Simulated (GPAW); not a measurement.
# Magnetic state of NiS from several starts, part 2 of 2

A self-consistent run ends on one state, which hangs on the start. Several orders of NiS are started in GPAW and their energies compared.

GPAW 26.7.0; PBE with U = 6 eV on Ni d; plane waves with GPAW's PAW setups, scalar-relativistic.

So far, largest spin moment in the augmentation sphere (μB): step 2 (order 1, typed as ferro ++) 1.67; step 3 (start 2: antiferro q=(0,1/2,0) +--+) 1.58.

The database entry behind the starting cell differs from later determinations by our own check (about 0.4 % short), so it need not match the best structure at ambient conditions.

### Step 4. Order 3, typed as antiferro q=(0,0,1/2) +-+-

Another pattern of signs weighs the neighbour shells otherwise.

The cell is doubled to 8 atoms to hold this order. Its mesh is chosen so that both cells sample the same points.

File order3.py:

```python
import json
import numpy as np
from ase import Atoms
from ase.parallel import paropen, parprint
from gpaw import GPAW

atoms = Atoms(['Ni', 'Ni', 'Ni', 'Ni', 'S', 'S', 'S', 'S'],
    cell=[[3.425, 0.0, 0.0],
         [-1.7125, 2.96613701, 0.0],
         [0.0, 0.0, 10.68]],
    scaled_positions=[[0.0, 0.0, 0.0],
         [0.0, 0.0, 0.5],
         [0.0, 0.0, 0.25],
         [0.0, 0.0, 0.75],
         [0.33333333, 0.66666667, 0.125],
         [0.33333333, 0.66666667, 0.625],
         [0.66666667, 0.33333333, 0.375],
         [0.66666667, 0.33333333, 0.875]],
    pbc=True,
    magmoms=[2.0, -2.0, 2.0, -2.0, 0.0, 0.0, 0.0, 0.0])
atoms.calc = GPAW(mode={'name': 'pw', 'ecut': 550},
    xc='PBE',
    kpts={'size': (8, 8, 2), 'gamma': True},
    occupations={'name': 'fermi-dirac', 'width': 0.05},
    convergence={'density': 1e-05, 'energy': 1e-05},
    maxiter=200,
    setups={'Ni': ':d,6.0'},
    symmetry={'tolerance': 1e-4},
    txt='order3.txt')
e = atoms.get_potential_energy(force_consistent=True)
res = {'free_energy': e, 'energy_sigma0': atoms.get_potential_energy(), 'fermi_energy': atoms.calc.get_fermi_level()}
res['moments'] = atoms.get_magnetic_moments().tolist()
res['total'] = atoms.get_magnetic_moment()
parprint('site moments (muB):', np.round(res['moments'], 3))
parprint(f"total moment: {res['total']:.3f} muB")
parprint(f'free energy: {e:.6f} eV')
atoms.calc.write('order3.gpw')
with paropen('results.json', 'w') as f:
    json.dump(res, f)
```

The run is started by

```bash
OMP_NUM_THREADS=1 mpirun -n 4 gpaw python order3.py > order3.log
```

Log:

```text
site moments (muB): [ 1.566 -1.566  1.566 -1.566  0.165 -0.165 -0.    -0.   ]
total moment: -0.000 muB
free energy: -38.973936 eV

--- order3.txt ---
Input parameters:
  mode=PW(ecut=550),
  convergence={'density': 1e-05, 'energy': 1e-05},
  kpts=MonkhorstPack(size=(8, 8, 2), gamma=True),
  maxiter=200,
  occupations=Occupations(name='fermi-dirac', width=0.05),
  setups={'Ni': ':d,6.0'},
[...]
|         51 |        13.864 |     0.000 |        13.864 |     0.000 |
|        ... |               |           |               |           |
|         56 |        15.943 |     0.000 |        17.909 |     0.000 |

Gap: 1.485 eV
Transition (v -> c):
  (s=1, k=0, n=43, [0.00, 0.00, 0.00]) -> (s=0, k=15, n=44, [0.50, 0.25, 0.50])
Direct/indirect transitions are different
Direct gap: 1.944 eV
Transition at: (s=1->0, k=5, n=43, [0.25, -0.12, 0.50])

[key lines of the parts left out:]
Free energy:     -38.973936
Converged in 18 steps
dipole moment: (-13.847861, -23.960388, -21.565885)  # |e|*Ang
Fermi level: 9.066
```

Elapsed: 55 s, on 4 MPI ranks of Arm Neoverse V2, shared host; peak memory 1.1 GiB.

Spin moment in the augmentation sphere by atom:

| atom | spin moment in the augmentation sphere (μB) |
| --- | --- |
| Ni1 | 1.57 |
| Ni2 | -1.57 |
| Ni3 | 1.57 |
| Ni4 | -1.57 |
| S5 | 0.16 |
| S6 | -0.16 |
| S7 | 0.00 |
| S8 | 0.00 |

This step gave:

* magnetization: 0 μB
* final state: antiferromagnetic

It lies 118 meV a seeded atom under the first start, and its largest moment is 1.57 μB against 1.67 μB.

### Step 5. Run 4 (antiferro q=(0,1/2,0) +-+-)

Another pattern of signs weighs the neighbour shells otherwise.

This order needs a doubled cell of 8 atoms. Its mesh is chosen so that both cells sample the same points.

File order4.py:

```python
import json
import numpy as np
from ase import Atoms
from ase.parallel import paropen, parprint
from gpaw import GPAW

atoms = Atoms(['Ni', 'Ni', 'Ni', 'Ni', 'S', 'S', 'S', 'S'],
    cell=[[3.425, 0.0, 0.0],
         [-3.425, 5.93227402, 0.0],
         [0.0, 0.0, 5.34]],
    scaled_positions=[[0.0, 0.0, 0.0],
         [0.0, 0.5, 0.0],
         [0.0, 0.0, 0.5],
         [0.0, 0.5, 0.5],
         [0.33333333, 0.33333333, 0.25],
         [0.33333333, 0.83333333, 0.25],
         [0.66666667, 0.16666667, 0.75],
         [0.66666667, 0.66666667, 0.75]],
    pbc=True,
    magmoms=[2.0, -2.0, 2.0, -2.0, 0.0, 0.0, 0.0, 0.0])
atoms.calc = GPAW(mode={'name': 'pw', 'ecut': 550},
    xc='PBE',
    kpts={'size': (8, 4, 4), 'gamma': True},
    occupations={'name': 'fermi-dirac', 'width': 0.05},
    convergence={'density': 1e-05, 'energy': 1e-05},
    maxiter=200,
    setups={'Ni': ':d,6.0'},
    symmetry={'tolerance': 1e-4},
    txt='order4.txt')
e = atoms.get_potential_energy(force_consistent=True)
res = {'free_energy': e, 'energy_sigma0': atoms.get_potential_energy(), 'fermi_energy': atoms.calc.get_fermi_level()}
res['moments'] = atoms.get_magnetic_moments().tolist()
res['total'] = atoms.get_magnetic_moment()
parprint('site moments (muB):', np.round(res['moments'], 3))
parprint(f"total moment: {res['total']:.3f} muB")
parprint(f'free energy: {e:.6f} eV')
atoms.calc.write('order4.gpw')
with paropen('results.json', 'w') as f:
    json.dump(res, f)
```

The run is started by

```bash
OMP_NUM_THREADS=1 mpirun -n 4 gpaw python order4.py > order4.log
```

Log:

```text
site moments (muB): [ 1.568 -1.568  1.568 -1.568 -0.051  0.051  0.051 -0.051]
total moment: 0.000 muB
free energy: -38.873224 eV

--- order4.txt ---
Input parameters:
  mode=PW(ecut=550),
  convergence={'density': 1e-05, 'energy': 1e-05},
  kpts=MonkhorstPack(size=(8, 4, 4), gamma=True),
  maxiter=200,
  occupations=Occupations(name='fermi-dirac', width=0.05),
  setups={'Ni': ':d,6.0'},
[...]
|         50 |        13.105 |     0.000 |        13.105 |     0.000 |
|         51 |        13.267 |     0.000 |        13.267 |     0.000 |
|        ... |               |           |               |           |
|         56 |        18.015 |     0.000 |        18.015 |     0.000 |

Gap: 0.631 eV
Transition (v -> c):
  (s=0, k=0, n=43, [0.00, 0.00, 0.00]) -> (s=0, k=7, n=44, [0.00, 0.50, 0.00])
Direct/indirect transitions are different
Direct gap: 0.640 eV
Transition at: (s=0, k=7, n=43, [0.00, 0.50, 0.00])

[key lines of the parts left out:]
Free energy:     -38.873224
Converged in 21 steps
dipole moment: (-13.837978, -23.968076, -21.575117)  # |e|*Ang
Fermi level: 9.107
```

The job ended after 3.4 min (4 MPI ranks; peak memory 1.3 GiB).

Read from the output:

```yaml
magnetization: 0 μB
final_state: antiferromagnetic
largest_moment: 1.568 μB
```

It lies 92.8 meV a seeded atom under the first start, and its largest moment is 1.57 μB against 1.67 μB.

### Step 6. Run 5 (antiferro +-)

Reversing part of the moments tests the sign of the couplings between them.

File order5.py:

```python
import json
import numpy as np
from ase import Atoms
from ase.parallel import paropen, parprint
from gpaw import GPAW

atoms = Atoms(['Ni', 'Ni', 'S', 'S'],
    cell=[[3.425, 0.0, 0.0],
         [-1.7125, 2.96613701, 0.0],
         [0.0, 0.0, 5.34]],
    scaled_positions=[[0.0, 0.0, 0.0],
         [0.0, 0.0, 0.5],
         [0.33333333, 0.66666667, 0.25],
         [0.66666667, 0.33333333, 0.75]],
    pbc=True,
    magmoms=[2.0, -2.0, 0.0, 0.0])
atoms.calc = GPAW(mode={'name': 'pw', 'ecut': 550},
    xc='PBE',
    kpts={'size': (8, 8, 4), 'gamma': True},
    occupations={'name': 'fermi-dirac', 'width': 0.05},
    convergence={'density': 1e-05, 'energy': 1e-05},
    maxiter=200,
    setups={'Ni': ':d,6.0'},
    symmetry={'tolerance': 1e-4},
    txt='order5.txt')
e = atoms.get_potential_energy(force_consistent=True)
res = {'free_energy': e, 'energy_sigma0': atoms.get_potential_energy(), 'fermi_energy': atoms.calc.get_fermi_level()}
res['moments'] = atoms.get_magnetic_moments().tolist()
res['total'] = atoms.get_magnetic_moment()
parprint('site moments (muB):', np.round(res['moments'], 3))
parprint(f"total moment: {res['total']:.3f} muB")
parprint(f'free energy: {e:.6f} eV')
atoms.calc.write('order5.gpw')
with paropen('results.json', 'w') as f:
    json.dump(res, f)
```

The run is started by

```bash
OMP_NUM_THREADS=1 mpirun -n 4 gpaw python order5.py > order5.log
```

Log:

```text
site moments (muB): [ 1.507 -1.507  0.     0.   ]
total moment: -0.000 muB
free energy: -19.634132 eV

--- order5.txt ---
Input parameters:
  mode=PW(ecut=550),
  convergence={'density': 1e-05, 'energy': 1e-05},
  kpts=MonkhorstPack(size=(8, 8, 4), gamma=True),
  maxiter=200,
  occupations=Occupations(name='fermi-dirac', width=0.05),
  setups={'Ni': ':d,6.0'},
  symmetry=Symmetry(tolerance=0.0001),
  xc=XC(name='PBE')

[...]
|         28 |        18.307 |     0.000 |        18.307 |     0.000 |
|         29 |        19.286 |     0.000 |        19.286 |     0.000 |
|         30 |        19.286 |     0.000 |        19.286 |     0.000 |

Gap: 1.954 eV
Transition (v -> c):
  (s=0, k=2, n=21, [0.00, 0.00, 0.50]) -> (s=0, k=25, n=22, [0.50, 0.25, 0.00])
Direct/indirect transitions are different
Direct gap: 2.331 eV
Transition at: (s=1, k=10, n=21, [0.25, 0.00, -0.25])

[key lines of the parts left out:]
Free energy:     -19.634132
Converged in 16 steps
dipole moment: (-6.907314, -11.963820, -10.769355)  # |e|*Ang
Fermi level: 9.173
```

Elapsed: 23 s, on 4 MPI ranks; peak memory 0.78 GiB.

Numbers from this step:

```
magnetization  : 0 μB
final state    : antiferromagnetic
largest moment : 1.507 μB
```

It lies 192 meV a seeded atom under the first start, and its largest moment is 1.51 μB against 1.67 μB.

### Step 7. Order 6, typed as no spin polarisation

This run holds no moments, which gives a state to set the others against.

nospin.py is the script of step 6 with these lines changed:

```diff
@@ -14,4 +14,3 @@
          [0.66666667, 0.33333333, 0.75]],
-    pbc=True,
-    magmoms=[2.0, -2.0, 0.0, 0.0])
+    pbc=True)
 atoms.calc = GPAW(mode={'name': 'pw', 'ecut': 550},
@@ -24,11 +23,7 @@
     symmetry={'tolerance': 1e-4},
-    txt='order5.txt')
+    txt='nospin.txt')
 e = atoms.get_potential_energy(force_consistent=True)
 res = {'free_energy': e, 'energy_sigma0': atoms.get_potential_energy(), 'fermi_energy': atoms.calc.get_fermi_level()}
-res['moments'] = atoms.get_magnetic_moments().tolist()
-res['total'] = atoms.get_magnetic_moment()
-parprint('site moments (muB):', np.round(res['moments'], 3))
-parprint(f"total moment: {res['total']:.3f} muB")
 parprint(f'free energy: {e:.6f} eV')
-atoms.calc.write('order5.gpw')
+atoms.calc.write('nospin.gpw')
 with paropen('results.json', 'w') as f:
```

The run is started by

```bash
OMP_NUM_THREADS=1 mpirun -n 4 gpaw python nospin.py > nospin.log
```

Log:

```text
free energy: -17.233042 eV

--- nospin.txt ---
Input parameters:
  mode=PW(ecut=550),
  convergence={'density': 1e-05, 'energy': 1e-05},
  kpts=MonkhorstPack(size=(8, 8, 4), gamma=True),
  maxiter=200,
  occupations=Occupations(name='fermi-dirac', width=0.05),
  setups={'Ni': ':d,6.0'},
  symmetry=Symmetry(tolerance=0.0001),
  xc=XC(name='PBE')

Diagonalizing LCAO Hamiltonian
Converting LCAO to pw mode

            S

[...]
|          0 |       -53.779 |     2.000 |
|        ... |               |           |
|         14 |         5.178 |     2.000 |
|         15 |         5.178 |     2.000 |
|         16 |         6.542 |     2.000 |
|         17 |         6.542 |     2.000 |
[...]
|         27 |        15.355 |     0.000 |
|         28 |        18.395 |     0.000 |
|         29 |        19.346 |     0.000 |
|         30 |        19.346 |     0.000 |

No gap
No difference between direct/indirect transitions

[key lines of the parts left out:]
Free energy:     -17.233042
Converged in 13 steps
dipole moment: (-6.753732, -11.697806, -10.529907)  # |e|*Ang
Fermi level: 8.425
```

Wall time 11 s (4 MPI ranks); peak memory 0.72 GiB.

Read from the output:

```yaml
final_state: non-magnetic (no spin polarisation)
```

It lies 1009 meV a seeded atom over the first start.

### Step 8. Energies of the orders

These are free energies at a smearing of 0.05 eV, so its entropy term is in the differences. They are divided by the number of seeded atoms, so that cells of unlike size compare. Wavevectors q in the names are fractions of the reciprocal vectors of the first run's cell.

Orders:

| start | final state | typed order kept | energy over the lowest (meV a seeded atom) | largest site moment (μB) | net moment (μB a primitive cell) | mesh matched | CPU time (s) |
| --- | --- | --- | --- | --- | --- | --- | --- |
| ferro ++ | ferromagnetic | yes | 191.6 | 1.668 | 4 | yes | 107.1 |
| antiferro q=(0,1/2,0) +--+ | antiferromagnetic | yes | 80.89 | 1.582 | 0 | yes | 925.5 |
| antiferro q=(0,0,1/2) +-+- | antiferromagnetic | yes | 73.58 | 1.566 | 0 | yes | 218.8 |
| antiferro q=(0,1/2,0) +-+- | antiferromagnetic | yes | 98.76 | 1.568 | 0 | yes | 819.8 |
| antiferro +- | antiferromagnetic | yes | 0 | 1.507 | 0 | yes | 91.88 |
| no spin polarisation | non-magnetic | - | 1201 | 0 | 0 | yes | 44.78 |

### Step 9. What came out

```json
{"lowest state found": "antiferromagnetic (typed antiferro +-)", "largest site moment": "1.51 μB", "next state": "antiferromagnetic, 73.6 meV a seeded atom higher", "run without spin seeds, over the lowest": "1201 meV a seeded atom"}
```

In words: The lowest state found is antiferromagnetic, reached from the start antiferro +-, with moments up to 1.51 μB. The next state costs 74 meV a seeded atom. Under a U a spinless open shell is left with part-filled orbitals, which the U penalises, so its energy is no clean measure of what the moments gain. This is the lowest of 6 finished starts, no proof of the ground state.

[Logs and program files are shortened in this print: banners, set-up blocks, solver, clock and traceback lines can be left out without a mark of their own.]

[Logs are printed without paths, hosts, clocks, repeated set-up lines and the standing remarks that a program may print on its own settings, such as how far it seeks lower states.]

[Hosts, paths, dates, database ids (printed as entryN), source tags and the programs' standing remarks are cut or masked in the printed files.]

[Where a cell is said to come from a database of computed structures, the database is the Materials Project.]
